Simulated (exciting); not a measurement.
Consider Li2ZrN2, space group P-3m1.

```cif
data_structure
_symmetry_space_group_name_H-M 'P 1'
_symmetry_Int_Tables_number 1
_cell_length_a 3.2783
_cell_length_b 3.2783
_cell_length_c 5.4338
_cell_angle_alpha 90.000
_cell_angle_beta 90.000
_cell_angle_gamma 120.000
_cell_volume 50.57
loop_
_atom_site_label
_atom_site_type_symbol
_atom_site_fract_x
_atom_site_fract_y
_atom_site_fract_z
_atom_site_occupancy
Zr1 Zr 0.00000 0.00000 0.00000 1
N2 N 0.33333 0.66667 0.22310 1
N3 N 0.66667 0.33333 0.77690 1
Li4 Li 0.33333 0.66667 0.61643 1
Li5 Li 0.66667 0.33333 0.38357 1
```

Absorber: atom 2, with 3 Li at 2.08 Å, 1 Li at 2.14 Å and 3 Zr at 2.25 Å (7-fold, site symmetry 3m). Method: exciting, all-electron LAPW+lo, LDA, exchange and screened direct term (singlet BSE), 5×5×2 shifted k points, 25 conduction bands, |G+q| up to 3 bohr⁻¹, full RPA screening with nempty = 47, Lorentzian half width 0.45 eV.

Question: What does the N K spectrum look like, and is there a bound core exciton?

Bound core exciton? Yes on this mesh: the first bright state (over 5 % of the brightest) lies at -0.56 eV from the Kohn–Sham onset. Maxima (height): 0.2 eV (1.00), 4.4 eV (0.94), 7.6 eV (0.94), 10.7 eV (0.52), 13.4 eV (0.37) and 19.4 eV (0.22).

Energy from the Kohn–Sham onset, core level to the lowest empty state found on the meshes used; Im ε in relative units:

```csv
E (eV),Im ε
-5.0,0.02
-4.5,0.03
-4.0,0.03
-3.5,0.04
-3.0,0.05
-2.5,0.07
-2.0,0.11
-1.5,0.18
-1.0,0.38
-0.5,0.81
0.0,0.97
0.5,0.96
1.0,0.86
1.5,0.85
2.0,0.72
2.5,0.62
3.0,0.64
3.5,0.76
4.0,0.84
4.5,0.91
5.0,0.80
5.5,0.77
6.0,0.74
6.5,0.73
7.0,0.83
7.5,0.94
8.0,0.91
8.5,0.80
9.0,0.70
9.5,0.55
10.0,0.49
10.5,0.52
11.0,0.49
11.5,0.33
12.0,0.24
12.5,0.22
13.0,0.29
13.5,0.37
14.0,0.34
14.5,0.34
15.0,0.32
15.5,0.27
16.0,0.20
16.5,0.15
17.0,0.13
17.5,0.14
18.0,0.15
18.5,0.17
19.0,0.21
19.5,0.22
20.0,0.20
20.5,0.19
21.0,0.18
21.5,0.21
22.0,0.27
```

With 50 k points the binding energies are rough, and fine structure above the first lines is partly noise of the mesh. Exchange and the short-range direct term aren't converged in the kernel cutoff. The zero comes from the shifted mesh, which comes near the band minimum without meeting it. The Kohn–Sham onset, 373 eV, is no photon energy: the scale needs a rigid shift. Bands and screening come from semilocal DFT, whose small gap overscreens. Vibrations and energy-dependent lifetimes are left out. The structure is a Materials Project entry, computed there, and may be a hypothetical form.

Wall times in the study that this comes from, which may hold more runs than are used here (exciting, LDA, LAPW, Li2ZrN2, 5 atoms), all on 2 MPI ranks of Arm Neoverse V1, shared host:

| run | k-mesh | empty bands | runs | wall time |
| --- | --- | --- | --- | --- |
| SCF | 5×5×3 | – | 2 | 32 to 34 s each |
| core-level BSE | 5×5×2 | 25 | 1 | 12 min |

Each time is that of one step. Some steps read the files of earlier runs, which need not all be listed here.

[Banner, clock and machine lines of the logs are left out without a mark of their own.]

[Logs are printed without paths, hosts, clocks, repeated set-up lines and the standing remarks that a program may print on its own settings, such as how far it seeks lower states.]

[Hosts, paths, dates, database ids (printed as entryN), source tags and the programs' standing remarks are cut or masked in the printed files.]
